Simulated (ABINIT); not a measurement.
An input for ABINIT 10.8.3 (SnS (Pnma)):

```
acell 3*1.0 Angstrom
rprim 
  11.200000000000 0.000000000000 0.000000000000
  0.000000000000 3.987000000000 0.000000000000
  0.000000000000 0.000000000000 4.334000000000
ntypat 2
znucl 50 16
natom 8
typat 1 1 1 1 2 2 2 2
xred 
  0.119400000000 0.250000000000 0.119800000000
  0.380600000000 0.750000000000 0.619800000000
  0.619400000000 0.250000000000 0.380200000000
  0.880600000000 0.750000000000 0.880200000000
  0.850800000000 0.250000000000 0.479300000000
  0.649200000000 0.750000000000 0.979300000000
  0.350800000000 0.250000000000 0.020700000000
  0.149200000000 0.750000000000 0.520700000000
pp_dirpath "pseudos"
pseudos "Sn.upf, S.upf"
ecut 38
ngkpt 1 4 4
nshiftk 1
shiftk 0 0 0
kptopt 1
chksymbreak 0
iscf -2
irdden 1
istwfk *1
nband 105
nbdbuf 8
tolwfr 1e-09
nstep 60
prtvol 0
indata_prefix "in"
outdata_prefix "out"
tmpdata_prefix "tmp"
```

```sh
OMP_NUM_THREADS=1 mpirun -n 4 abinit run.abi > log
```

**Question.** Estimate wall time and host memory on 4 MPI ranks of Arm Neoverse V2, shared host.

It took 2.2 min; on shared hardware allow 66 s to 4.4 min. Peak host memory was 0.61 GiB.

[Paths, hosts, dates, memory and timing lines, banners, echoed tables and standing remarks are left out of the program output.]

[Logs are printed without paths, hosts, clocks, repeated set-up lines and the standing remarks that a program may print on its own settings, such as how far it seeks lower states.]

[Runs of the session that timed out or met a known fault of the program may be left out.]

[Hosts, paths, dates, database ids (printed as entryN), source tags and the programs' standing remarks are cut or masked in the printed files.]

[G0W0 gaps are taken among the corrected bands and points alone; a level outside them can change the order at an edge.]

[Where the unnamed code stands beside ABINIT at settings called matched, ABINIT's density can come from a denser mesh and the files from another edition; pairs whose starting gaps differed by over 0.03 eV were left out, so agreement reads better than it is.]
